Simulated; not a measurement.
## Ru_Mg in MgO (Fm-3m), charge 0

One charge state (0) of a substitutional impurity in MgO (Fm-3m), run in a cell of 54 host atoms with 1 Mg taken out and 1 Ru put in.

Main program and level: unnamed code; plane-wave PAW DFT, r2SCAN; relaxation and single points of a defect supercell.

### Step 1. Set-up

The cell holds 54 atoms: 26 Mg, 27 O and 1 Ru. Cell: a = 8.925 Å, b = 8.925 Å, c = 8.925 Å, α = 60.0°, β = 60.0°, γ = 60.0°. It derives from MgO (space group Fm-3m). Nearest the centre at fractional (0.667, 0.667, 0.333): Ru51 at 0.00 Å, O28 at 2.10 Å, O32 at 2.10 Å, O44 at 2.10 Å, O50 at 2.10 Å, O46 at 2.10 Å, O34 at 2.10 Å, Mg35 at 2.98 Å.

Screening for the image-charge correction: ε∞ = 3.24, ε0 = 10.37, from a response run on this crystal (DFPT, PBEsol) at that run's own cell.

The cell's shortest repeat is 8.9 Å.

Spin is on, and the cell's moment is fixed at 4 μB.

### Step 2. Geometry, r2SCAN

Random displacements of about 0.05 Å break the site symmetry at the start, so that the relaxation can reach a distorted minimum if there is one. Forces are taken at one point at (¼, ¼, ¼). The moment is locked at 4 μB to get this spin state; other moments, where tried, are runs of their own.

Input file q0_M4.relax/input.yaml:

```yaml
crystal:
  lattice:
    - [0.0, 6.31124291, 6.31124291]
    - [6.31124291, 0.0, 6.31124291]
    - [6.31124291, 6.31124291, 0.0]
  atoms:
    - { symbol: Mg, position: [0.0, 0.0, 0.0] }
    - { symbol: O, position: [0.16666667, 0.16666667, 0.16666667] }
    - { symbol: Mg, position: [0.0, 0.0, 0.33333333] }
    - { symbol: O, position: [0.16666667, 0.16666667, 0.5] }
    - { symbol: Mg, position: [0.0, 0.0, 0.66666667] }
    - { symbol: O, position: [0.16666667, 0.16666667, 0.83333333] }
    - { symbol: Mg, position: [0.0, 0.33333333, 0.0] }
    - { symbol: O, position: [0.16666667, 0.5, 0.16666667] }
    - { symbol: Mg, position: [0.0, 0.33333333, 0.33333333] }
    - { symbol: O, position: [0.16666667, 0.5, 0.5] }
    - { symbol: Mg, position: [0.0, 0.33333333, 0.66666667] }
    - { symbol: O, position: [0.16666667, 0.5, 0.83333333] }
    - { symbol: Mg, position: [0.0, 0.66666667, 0.0] }
    - { symbol: O, position: [0.16666667, 0.83333333, 0.16666667] }
    - { symbol: Mg, position: [0.0, 0.66666667, 0.33333333] }
    - { symbol: O, position: [0.16666667, 0.83333333, 0.5] }
    - { symbol: Mg, position: [0.0, 0.66666667, 0.66666667] }
    - { symbol: O, position: [0.16666667, 0.83333333, 0.83333333] }
    - { symbol: Mg, position: [0.33333333, 0.0, 0.0] }
    - { symbol: O, position: [0.5, 0.16666667, 0.16666667] }
    - { symbol: Mg, position: [0.33333333, 0.0, 0.33333333] }
    - { symbol: O, position: [0.5, 0.16666667, 0.5] }
    - { symbol: Mg, position: [0.33333333, 0.0, 0.66666667] }
    - { symbol: O, position: [0.5, 0.16666667, 0.83333333] }
    - { symbol: Mg, position: [0.33333333, 0.33333333, 0.0] }
    - { symbol: O, position: [0.5, 0.5, 0.16666667] }
    - { symbol: Mg, position: [0.33333333, 0.33333333, 0.33333333] }
    - { symbol: O, position: [0.5, 0.5, 0.5] }
    - { symbol: Mg, position: [0.33333333, 0.33333333, 0.66666667] }
    - { symbol: O, position: [0.5, 0.5, 0.83333333] }
    - { symbol: Mg, position: [0.33333333, 0.66666667, 0.0] }
    - { symbol: O, position: [0.5, 0.83333333, 0.16666667] }
    - { symbol: Mg, position: [0.33333333, 0.66666667, 0.33333333] }
    - { symbol: O, position: [0.5, 0.83333333, 0.5] }
    - { symbol: Mg, position: [0.33333333, 0.66666667, 0.66666667] }
    - { symbol: O, position: [0.5, 0.83333333, 0.83333333] }
    - { symbol: Mg, position: [0.66666667, 0.0, 0.0] }
    - { symbol: O, position: [0.83333333, 0.16666667, 0.16666667] }
    - { symbol: Mg, position: [0.66666667, 0.0, 0.33333333] }
    - { symbol: O, position: [0.83333333, 0.16666667, 0.5] }
    - { symbol: Mg, position: [0.66666667, 0.0, 0.66666667] }
    - { symbol: O, position: [0.83333333, 0.16666667, 0.83333333] }
    - { symbol: Mg, position: [0.66666667, 0.33333333, 0.0] }
    - { symbol: O, position: [0.83333333, 0.5, 0.16666667] }
    - { symbol: Mg, position: [0.66666667, 0.33333333, 0.33333333] }
    - { symbol: O, position: [0.83333333, 0.5, 0.5] }
    - { symbol: Mg, position: [0.66666667, 0.33333333, 0.66666667] }
    - { symbol: O, position: [0.83333333, 0.5, 0.83333333] }
    - { symbol: Mg, position: [0.66666667, 0.66666667, 0.0] }
    - { symbol: O, position: [0.83333333, 0.83333333, 0.16666667] }
    - { symbol: Ru, position: [0.66666667, 0.66666667, 0.33333333], spin: 4.0 }
    - { symbol: O, position: [0.83333333, 0.83333333, 0.5] }
    - { symbol: Mg, position: [0.66666667, 0.66666667, 0.66666667] }
    - { symbol: O, position: [0.83333333, 0.83333333, 0.83333333] }
  host:
    repeats: [3, 3, 3]
    atoms:
      - { symbol: Mg, position: [0.0, 0.0, 0.0] }
      - { symbol: O, position: [0.5, 0.5, 0.5] }
basis:
  ecutwfc: 500
  xc_grid: 2
hamiltonian:
  xc: r2scan
  pseudopotentials: { kind: paw, paw: { folder: soft_1 } }
kpoints:
  mp_grid: { grid: [1, 1, 1], shift: [0.25, 0.25, 0.25] }
magnetization:
  spin_polarized: true
  initial_magnetization: 4
  spin_locking: { lock_magnetization: hard }
scf:
  occupations: { method: fixed }
  max_iter: 80
output:
  forces: true
  charged_corrections:
    epsilon: 3.24
    static_epsilon: 10.37
    defect_position: [0.666667, 0.666667, 0.333333]
relax:
  f_tol: 0.02
  max_steps: 80
  random_displacement: { amplitude: 0.05, seed: 7937 }
checkpoint:
  write: "../q0_M4.relax.run"
  compress: false
  write_wavefunctions: true
  write_every: 100000
```

Started as:

```bash
$ dft run input.yaml --threads 4 --pin off --max-ram 15073MiB --backend cpu --events-out ev --progress --plain --runs-dir out
```

Numbers of over 12 decimals in the logs are rounded to 6 here.

The log of the run:

```text
[... repeated set-up lines and file paths are left out, and long positions are rounded to six places ...]
Warning: This run holds its total moment fixed (magnetization.spin_locking.lock_magnetization: hard) and mixes its density by anderson or broyden (scf.mixing.algorithm, typed or taken by auto). [...]
Engine: dft, aarch64-unknown-linux-gnu
Pseudopotentials: kind: paw
Pseudopotential: Mg, paw, valence charge 10, recommended cutoff 500 eV (meta_gga), soft_1/Mg.paw
Pseudopotential: O, paw, valence charge 6, recommended cutoff 500 eV (meta_gga), soft_1/O.paw
Pseudopotential: Ru, paw, valence charge 16, recommended cutoff 500 eV (meta_gga), soft_1/Ru.paw
Functional definition: r2SCAN
  parameter k0 = 0.174
  parameter k1 = 0.065
  parameter a1 = 4.9479
  exchange = r2scan_x(k0 = k0, k1 = k1, a1 = a1)
  correlation = r2scan_c
Crystal: 54 atoms, lattice volume = 502.776 Å³
Basis set: ecut = 500 eV, 12675 PW (Γ), exchange–correlation on 144×144×144 points (8 copies of the dense FFT grid, shifted against one another)
Bands: 275, of which v1, the nominal top of the filled ones, is band 219 counted from 1 (218 counted from 0)
Symmetry: 1 space group operations
k-points: 1
Non-local potential: Mg, projectors of the file, l = 0: 3, l = 1: 2, l = 2: 1
Non-local potential: O, projectors of the file, l = 0: 2, l = 1: 2, l = 2: 1
Non-local potential: Ru, projectors of the file, l = 0: 3, l = 1: 2, l = 2: 2, l = 3: 1
PAW form: soft (Blöchl's): semilocal exchange-correlation on the pseudo side does not see the compensation charge
PAW frozen core: Mg, regenerated for the run's functional (the file was generated under x = pbe(κ = 0.804, μ = 0.219515), c = pbe(β = 0.066725))
PAW frozen core: O, regenerated for the run's functional (the file was generated under x = pbe(κ = 0.804, μ = 0.219515), c = pbe(β = 0.066725))
PAW frozen core: Ru, regenerated for the run's functional (the file was generated under x = pbe(κ = 0.804, μ = 0.219515), c = pbe(β = 0.066725))
PAW one-centre angular grid: Mg, 302 points (default); XC on 224 Gauss nodes
PAW one-centre angular grid: O, 302 points (default); XC on 160 Gauss nodes
PAW one-centre angular grid: Ru, 590 points (default); XC on 160 Gauss nodes
Initial density: superposition of atomic densities (chi_scale 0.1, normalization cell, long waves kept (reshape's long-wave potential 0.21 eV rms))
Starting moments: Σ|m| = 4 μB on 1 of 54 sites
Initial wavefunctions: pseudopotential atomic-orbital guess
Functional: x = r2scan, c = r2scan; τ floored in thin density (d = 2e-4 eV/Å³)
SCF iter   1: F=—  HF=-71401.849410 eV  |F-HF|=—  |Δ(HF+E_count)|=         —  Δρ=5.41e-2 (↑5.41e-2 ↓4.33e-2)  dr2=5.93e1  dr2_τ=7.95e-1  dr2_m=1.33e0  M=4.000 μB ∫|m|=4.066 μB  β_m=1.20  ethr=3.10e-3  ⟨swp⟩=5.0  Hψ=1589  notcnv=0  defer=99
preconditioner: auto → Resta (q_TF=auto, 2.666 Å⁻¹)  ε∞=3.8  [insulator: Δε(μ)=0.175 eV  Ē_g=12.927 eV  n_scr=168 (ndim 8)  ℏωp=21.5 eV  f_vac=0.000  ε∞_Penn≈3.8]
spin=Collinear: Resta preconditioning applied to the charge; magnetization (m = ρ↑ − ρ↓) channel mixes plain (no charge-response kernel on spin).
SCF iter   2: F=—  HF=-71402.841687 eV  |F-HF|=—  |Δ(HF+E_count)|=   9.92e-1  Δρ=3.22e-2 (↑3.22e-2 ↓3.22e-2)  dr2=1.00e1  dr2_τ=4.21e-1  dr2_m=7.27e-1  M=4.000 μB ∫|m|=4.092 μB  β_m=1.20  ethr=3.10e-3  ⟨swp⟩=3.0  Hψ=995  notcnv=0  defer=101  κ⁻¹=1.0e0(r=1)
SCF iter   3: F=—  HF=-71405.346741 eV  |F-HF|=—  |Δ(HF+E_count)|=    2.51e0  Δρ=2.15e-2 (↑2.14e-2 ↓2.15e-2)  dr2=5.50e0  dr2_τ=6.38e-2  dr2_m=3.80e-3  M=4.000 μB ∫|m|=4.134 μB  β_m=1.20  ethr=2.29e-3  ⟨swp⟩=2.5  Hψ=984  notcnv=0  defer=107  κ⁻¹=3.3e-2(r=2)
SCF iter   4: F=—  HF=-71407.667072 eV  |F-HF|=—  |Δ(HF+E_count)|=    2.32e0  Δρ=9.13e-3 (↑9.13e-3 ↓9.09e-3)  dr2=1.10e0  dr2_τ=1.99e-2  dr2_m=4.35e-3  M=4.000 μB ∫|m|=4.148 μB  β_m=1.20  ethr=1.25e-3  ⟨swp⟩=2.5  Hψ=979  notcnv=0  defer=108  κ⁻¹=1.2e-2(r=3)
SCF iter   5: F=—  HF=-71408.506115 eV  |F-HF|=—  |Δ(HF+E_count)|=   8.39e-1  Δρ=3.61e-3 (↑3.59e-3 ↓3.61e-3)  dr2=1.17e-1  dr2_τ=2.42e-3  dr2_m=1.50e-3  M=4.000 μB ∫|m|=4.147 μB  β_m=1.20  ethr=2.52e-4  ⟨swp⟩=2.0  Hψ=843  notcnv=0  defer=108  κ⁻¹=6.8e-4(r=4)
SCF iter   6: F=—  HF=-71408.544884 eV  |F-HF|=—  |Δ(HF+E_count)|=   3.88e-2  Δρ=1.94e-3 (↑1.69e-3 ↓1.94e-3)  dr2=2.82e-2  dr2_τ=4.87e-4  dr2_m=5.22e-4  M=4.000 μB ∫|m|=4.144 μB  β_m=1.20  ethr=2.66e-5  ⟨swp⟩=2.5  Hψ=895  notcnv=0  defer=108  κ⁻¹=2.4e-4(r=5)
SCF iter   7: F=—  HF=-71408.562664 eV  |F-HF|=—  |Δ(HF+E_count)|=   1.78e-2  Δρ=1.34e-3 (↑8.50e-4 ↓1.34e-3)  dr2=1.08e-2  dr2_τ=1.32e-4  dr2_m=4.78e-4  M=4.000 μB ∫|m|=4.143 μB  β_m=1.20  ethr=6.43e-6  ⟨swp⟩=2.5  Hψ=1034  notcnv=0  defer=108  κ⁻¹=2.9e-5(r=6)
SCF iter   8: F=—  HF=-71408.566397 eV  |F-HF|=—  |Δ(HF+E_count)|=   3.73e-3  Δρ=1.31e-3 (↑7.81e-4 ↓1.31e-3)  dr2=8.59e-3  dr2_τ=8.35e-5  dr2_m=3.81e-4  M=4.000 μB ∫|m|=4.143 μB  β_m=1.20  ethr=2.47e-6  ⟨swp⟩=2.0  Hψ=843  notcnv=0  defer=108  κ⁻¹=4.8e-6(r=7)
SCF iter   9: F=—  HF=-71408.569031 eV  |F-HF|=—  |Δ(HF+E_count)|=   2.63e-3  Δρ=1.26e-3 (↑7.49e-4 ↓1.26e-3)  dr2=7.86e-3  dr2_τ=6.37e-5  dr2_m=3.22e-4  M=4.000 μB ∫|m|=4.143 μB  β_m=1.20  ethr=1.96e-6  ⟨swp⟩=2.0  Hψ=843  notcnv=0  defer=108  κ⁻¹=9.9e-7(r=8)
SCF iter  10: F=—  HF=-71408.571695 eV  |F-HF|=—  |Δ(HF+E_count)|=   2.66e-3  Δρ=1.03e-3 (↑6.67e-4 ↓1.03e-3)  dr2=5.80e-3  dr2_τ=3.97e-5  dr2_m=1.87e-4  M=4.000 μB ∫|m|=4.143 μB  β_m=1.20  ethr=1.79e-6  ⟨swp⟩=3.0  Hψ=1039  notcnv=0  defer=108  κ⁻¹=4.6e-6(r=8)
SCF iter  11: F=—  HF=-71408.572329 eV  |F-HF|=—  |Δ(HF+E_count)|=   6.34e-4  Δρ=7.61e-4 (↑5.26e-4 ↓7.61e-4)  dr2=3.41e-3  dr2_τ=2.43e-5  dr2_m=1.37e-4  M=4.000 μB ∫|m|=4.143 μB  β_m=1.20  ethr=1.32e-6  ⟨swp⟩=3.0  Hψ=847  notcnv=0  defer=108  κ⁻¹=5.5e-6(r=8)
SCF iter  12: F=—  HF=-71408.572634 eV  |F-HF|=—  |Δ(HF+E_count)|=   3.05e-4  Δρ=4.79e-4 (↑3.11e-4 ↓4.79e-4)  dr2=1.25e-3  dr2_τ=1.19e-5  dr2_m=1.01e-4  M=4.000 μB ∫|m|=4.143 μB  β_m=1.20  ethr=7.77e-7  ⟨swp⟩=3.0  Hψ=1151  notcnv=0  defer=108  κ⁻¹=1.4e-5(r=8)
SCF iter  13: F=—  HF=-71408.572693 eV  |F-HF|=—  |Δ(HF+E_count)|=   5.90e-5  Δρ=2.09e-4 (↑1.45e-4 ↓2.09e-4)  dr2=1.71e-4  dr2_τ=7.42e-6  dr2_m=6.30e-5  M=4.000 μB ∫|m|=4.143 μB  β_m=1.20  ethr=2.86e-7  ⟨swp⟩=2.5  Hψ=844  notcnv=0  defer=108  κ⁻¹=1.1e-4(r=8)
SCF iter  14: F=—  HF=-71408.572823 eV  |F-HF|=—  |Δ(HF+E_count)|=   1.31e-4  Δρ=1.90e-4 (↑6.42e-5 ↓1.90e-4)  dr2=8.90e-5  dr2_τ=3.85e-6  dr2_m=3.54e-5  M=4.000 μB ∫|m|=4.143 μB  β_m=1.20  ethr=3.90e-8  ⟨swp⟩=3.0  Hψ=1279  notcnv=0  defer=108  κ⁻¹=1.2e-3(r=8)
[...]
relax step   7: F+E_penalty+E_count = -71410.22687577 eV  Δ(F+E_penalty+E_count) = -3.695e-3 eV  max|allowed force component| = 5.868e-2 eV/Å  Δτ_max = 0.0088 Å  (8 SCF iters, dr2 threshold 3.93e-6 eV, accepted)
relax step   8: F+E_penalty+E_count = -71410.22812079 eV  Δ(F+E_penalty+E_count) = -1.245e-3 eV  max|allowed force component| = 2.193e-2 eV/Å  Δτ_max = 0.0099 Å  (9 SCF iters, dr2 threshold 1.09e-6 eV, accepted)
relax step   9: F+E_penalty+E_count = -71410.22827507 eV  Δ(F+E_penalty+E_count) = -1.543e-4 eV  max|allowed force component| = 9.668e-3 eV/Å  Δτ_max = 0.0029 Å  (9 SCF iters, accepted)
SCF iter   1: F=—  HF=-71410.227704 eV  |F-HF|=—  |Δ(HF+E_count)|=         —  Δρ=3.60e-5 (↑3.30e-5 ↓3.60e-5)  dr2=1.28e-5  dr2_τ=5.50e-5  dr2_m=6.51e-7  M=4.000 μB ∫|m|=4.165 μB  β_m=1.20  ethr=2.78e-8  ⟨swp⟩=4.0  Hψ=984  notcnv=0  defer=108
SCF iter   2: F=—  HF=-71410.228303 eV  |F-HF|=—  |Δ(HF+E_count)|=   5.99e-4  Δρ=2.36e-5 (↑2.31e-5 ↓2.36e-5)  dr2=6.67e-6  dr2_τ=1.49e-7  dr2_m=2.08e-8  M=4.000 μB ∫|m|=4.165 μB  β_m=1.20  ethr=2.92e-9  ⟨swp⟩=2.0  Hψ=976  notcnv=0  defer=98  κ⁻¹=1.0e0(r=1)
SCF iter   3: F=—  HF=-71410.228304 eV  |F-HF|=—  |Δ(HF+E_count)|=   4.51e-7  Δρ=1.51e-5 (↑1.38e-5 ↓1.51e-5)  dr2=2.36e-6  dr2_τ=5.38e-8  dr2_m=1.61e-8  M=4.000 μB ∫|m|=4.165 μB  β_m=1.20  ethr=1.52e-9  ⟨swp⟩=2.0  Hψ=539  notcnv=0  defer=98  κ⁻¹=2.5e-2(r=2)
SCF iter   4: F=—  HF=-71410.228304 eV  |F-HF|=—  |Δ(HF+E_count)|=   8.01e-7  Δρ=8.73e-6 (↑6.09e-6 ↓8.73e-6)  dr2=4.90e-7  dr2_τ=6.78e-9  dr2_m=1.30e-8  M=4.000 μB ∫|m|=4.165 μB  β_m=1.20  ethr=5.38e-10  ⟨swp⟩=2.0  Hψ=858  notcnv=0  defer=98  κ⁻¹=1.5e-3(r=3)
SCF iter   5: F=—  HF=-71410.228305 eV  |F-HF|=—  |Δ(HF+E_count)|=   1.48e-7  Δρ=7.29e-6 (↑4.65e-6 ↓7.29e-6)  dr2=2.76e-7  dr2_τ=2.27e-9  dr2_m=8.90e-9  M=4.000 μB ∫|m|=4.165 μB  β_m=1.20  ethr=1.12e-10  ⟨swp⟩=2.0  Hψ=838  notcnv=0  defer=98  κ⁻¹=3.1e-4(r=4)
SCF iter   6: F=—  HF=-71410.228305 eV  |F-HF|=—  |Δ(HF+E_count)|=   4.37e-8  Δρ=6.25e-6 (↑4.08e-6 ↓6.25e-6)  dr2=2.06e-7  dr2_τ=1.39e-9  dr2_m=5.75e-9  M=4.000 μB ∫|m|=4.165 μB  β_m=1.20  ethr=6.31e-11  ⟨swp⟩=2.0  Hψ=838  notcnv=0  defer=98  κ⁻¹=1.3e-4(r=5)
SCF iter   7: F=-71410.228305 eV  HF=-71410.228305 eV  |F-HF|=6.98e-9  |Δ(HF+E_count)|=   8.09e-8  Δρ=2.68e-6 (↑2.24e-6 ↓2.68e-6)  dr2=5.09e-8  dr2_τ=3.66e-10  dr2_m=4.25e-10  M=4.000 μB ∫|m|=4.165 μB  ethr=2.28e-11  ⟨swp⟩=2.0  Hψ=2015  notcnv=0
SCF 10 converged in 7 iterations: F = -71410.228305 eV  dr2 = 5.09e-8
relax step  10: F+E_penalty+E_count = -71410.22830470 eV  Δ(F+E_penalty+E_count) = -2.963e-5 eV  max|allowed force component| = 2.833e-3 eV/Å  Δτ_max = 0.0010 Å  (7 SCF iters, accepted)
NSCF: frozen V_eff on 1 k-points
the band table was solved once a step of the walk had ended and its energy, with any forces and stress, was formed, with the checks that follow a solve (2290 applications of the Hamiltonian). They found nothing against the state; [...]
iter 1 solved again at ethr=1.17e-11 eV; its pass at ethr=3.10e-3 eV (dr2=5.11e-8 eV) is discarded
SCF iter   1: F=—  HF=-71410.228305 eV  |F-HF|=—  |Δ(HF+E_count)|=         —  Δρ=2.68e-6 (↑2.24e-6 ↓2.68e-6)  dr2=5.09e-8  dr2_τ=3.66e-10  dr2_m=4.24e-10  M=4.000 μB ∫|m|=4.165 μB  β_m=1.20  ethr=1.17e-11  ⟨swp⟩=1.0  Hψ=1532  notcnv=0
SCF iter   2: F=-71410.228305 eV  HF=-71410.228305 eV  |F-HF|=6.07e-9  |Δ(HF+E_count)|=   5.24e-9  Δρ=2.12e-6 (↑1.78e-6 ↓2.12e-6)  dr2=3.21e-8  dr2_τ=1.99e-10  dr2_m=1.95e-10  M=4.000 μB ∫|m|=4.165 μB  ethr=1.16e-11  ⟨swp⟩=3.0  Hψ=1193  notcnv=0
SCF 11 converged in 2 iterations: F = -71410.228305 eV  dr2 = 3.21e-8
NSCF: frozen V_eff on 1 k-points
the band table was solved once a step of the walk had ended and its energy, with any forces and stress, was formed, with the checks that follow a solve (1590 applications of the Hamiltonian). They found nothing against the state; [...]
SCF converged after 2 iterations
Stability not checked: this state was not tested for a lower state beside it, because the mixer in use, unlike msr1, does not test its closes by its own steps (another_mixer; see scf.mixing.algorithm and scf.lower_state_search)
Magnetization: 4.0000 μB (221.0000 up, 217.0000 down)
Absolute magnetization: 4.1620 μB (∫|ρ↑−ρ↓|, with the PAW one-centre terms)
Spin contamination: 0.0074 ħ² per cell (⟨S²⟩ above its minimum at these occupations)
Per-site moments (μB) at R_I (Å): [(0.00235694, 0.819948), (0.00247022, 0.860474), (-3.560088266264194e-5, 0.865855), [... 51 left out ...]
Free energy (F): -71410.228305 eV
Harris-Foulkes:  -71410.228305 eV  (|F-HF|=6.07e-9)
Internal energy: -71410.228305 eV  (E = F + TS)
E sigma→0 (E₀):  -71410.228305 eV
Fermi energy:    11.170479 (↑ 11.170479, ↓ 10.670196) eV
--- Per-component energies (eV) ---
  E_band       = -8226.633851
  E_kinetic    = 7000.745498
  E_local      = -45734.103342  (includes V_loc(G=0)·N_el)
  E_nonlocal   = 6890.057324
  E_hartree    = 15212.158968
  E_xc         = -2802.179346
  E_vxc        = -4039.054813  (∫ρ·V_xc dr)
  E_paw        = -15889.767606  (= ΣΔE_a)
  E_vpaw       = -3027.799581  (= ΣTr[D̂ρ^β])
  E_aug_tail   = 0.008602  (compensation charges beyond the density's cutoff)
  E_vtau       = 259.193321  (kinetic-family band-sum trace: ∫τ·v_τ [+ j·A + Jᵃ·Aᵃ] dr)
  E_ewald      = -36085.293630
  E_core_change = -1.854772  (= ΣΔE_core)
  E_smearing   = -0.000000  (= −TS)
  E_closure    = -0.000000  (closes the sum)
  Σ components = -71410.228305   (vs F -71410.228305, Δ=0.00e0)
--- Forces (eV/Å), atoms counted from 1 ---
  atom   1  Mg    -0.00044597     0.00171325     0.00052507
  atom   2  O      0.00027190     0.00099909    -0.00088741
  [... 25 atoms left out ...]
  atom  28  O     -0.00019155     0.00187434     0.00112501
  [... 3 atoms left out ...]
  atom  32  O     -0.00021227     0.00374708     0.00053671
  [... 1 atom left out ...]
  atom  34  O     -0.00292320     0.00102249    -0.00056348
  atom  35  Mg     0.00004601    -0.00079988    -0.00099884
  [... 8 atoms left out ...]
  atom  44  O      0.00224126     0.00098328    -0.00074468
  [... 1 atom left out ...]
  atom  46  O     -0.00058824    -0.00171298    -0.00169734
  atom  47  Mg    -0.00113929     0.00150581    -0.00007799
  [... 2 atoms left out ...]
  atom  50  O     -0.00044191    -0.00006965    -0.00288283
  atom  51  Ru    -0.00040194     0.00059437    -0.00010020
  [... 1 atom left out ...]
  atom  53  Mg    -0.00064171     0.00146408     0.00105877
  [... 1 atom left out ...]
  max |Σ_I F_I| component: 4.95e-2 eV/Å
--- Band table (eV) ---
  k-point 0 ↑: bands = ["-66.9060", "-66.9048", "-66.9043", "-66.9031", [... 267 left out ...] "21.6619", "21.7401", "21.7678", "21.8766"]
  k-point 0 ↓: bands = ["-66.9067", "-66.9054", "-66.9049", "-66.9037", [... 267 left out ...] "21.7439", "21.8073", "21.8076", "21.9317"]
--- Relaxed structure (10 steps of the walk, 9 accepted, 0 SCFs on fresh bases) ---
  F+E_penalty+E_count = -71410.22830470 eV   max|allowed force component| = 2.833e-3 eV/Å
  atoms:
    - { symbol: Mg, position: [0.003099, 0.000150, -0.001177] }
    - { symbol: O, position: [0.168867, 0.163164, 0.167842] }
    [... 25 atoms left out ...]
    - { symbol: O, position: [0.489409, 0.486466, 0.512479] }
    [... 3 atoms left out ...]
    - { symbol: O, position: [0.494815, 0.837288, 0.161784] }
    [... 1 atom left out ...]
    - { symbol: O, position: [0.489430, 0.842646, 0.512602] }
    - { symbol: Mg, position: [0.333587, 0.664521, 0.668408] }
    [... 8 atoms left out ...]
    - { symbol: O, position: [0.845545, 0.486452, 0.156360] }
    [... 1 atom left out ...]
    - { symbol: O, position: [0.840168, 0.491830, 0.507103] }
    - { symbol: Mg, position: [0.665872, 0.328699, 0.670308] }
    [... 2 atoms left out ...]
    - { symbol: O, position: [0.845656, 0.842639, 0.156393] }
    - { symbol: Ru, position: [0.667494, 0.664590, 0.334442] }
    [... 1 atom left out ...]
    - { symbol: Mg, position: [0.665855, 0.666168, 0.670268] }
    [... 1 atom left out ...]
```

It took 5.4 min on 4 threads of Arm Neoverse V2, shared host; peak memory 2.5 GiB; 21 min of CPU time.

[end of part 1 of 2]

[Logs are printed without paths, hosts, clocks, repeated set-up lines and the standing remarks that a program may print on its own settings, such as how far it seeks lower states.]

[Hosts, paths, dates, database ids (printed as entryN), source tags and the programs' standing remarks are cut or masked in the printed files.]

[A defect's name tells the site on which it was built; relaxed atoms can leave that site.]

[For some hosts the program warned that the k-mesh of the response run may be too coarse for force constants and the static dielectric constant; such warnings are not shown here.]
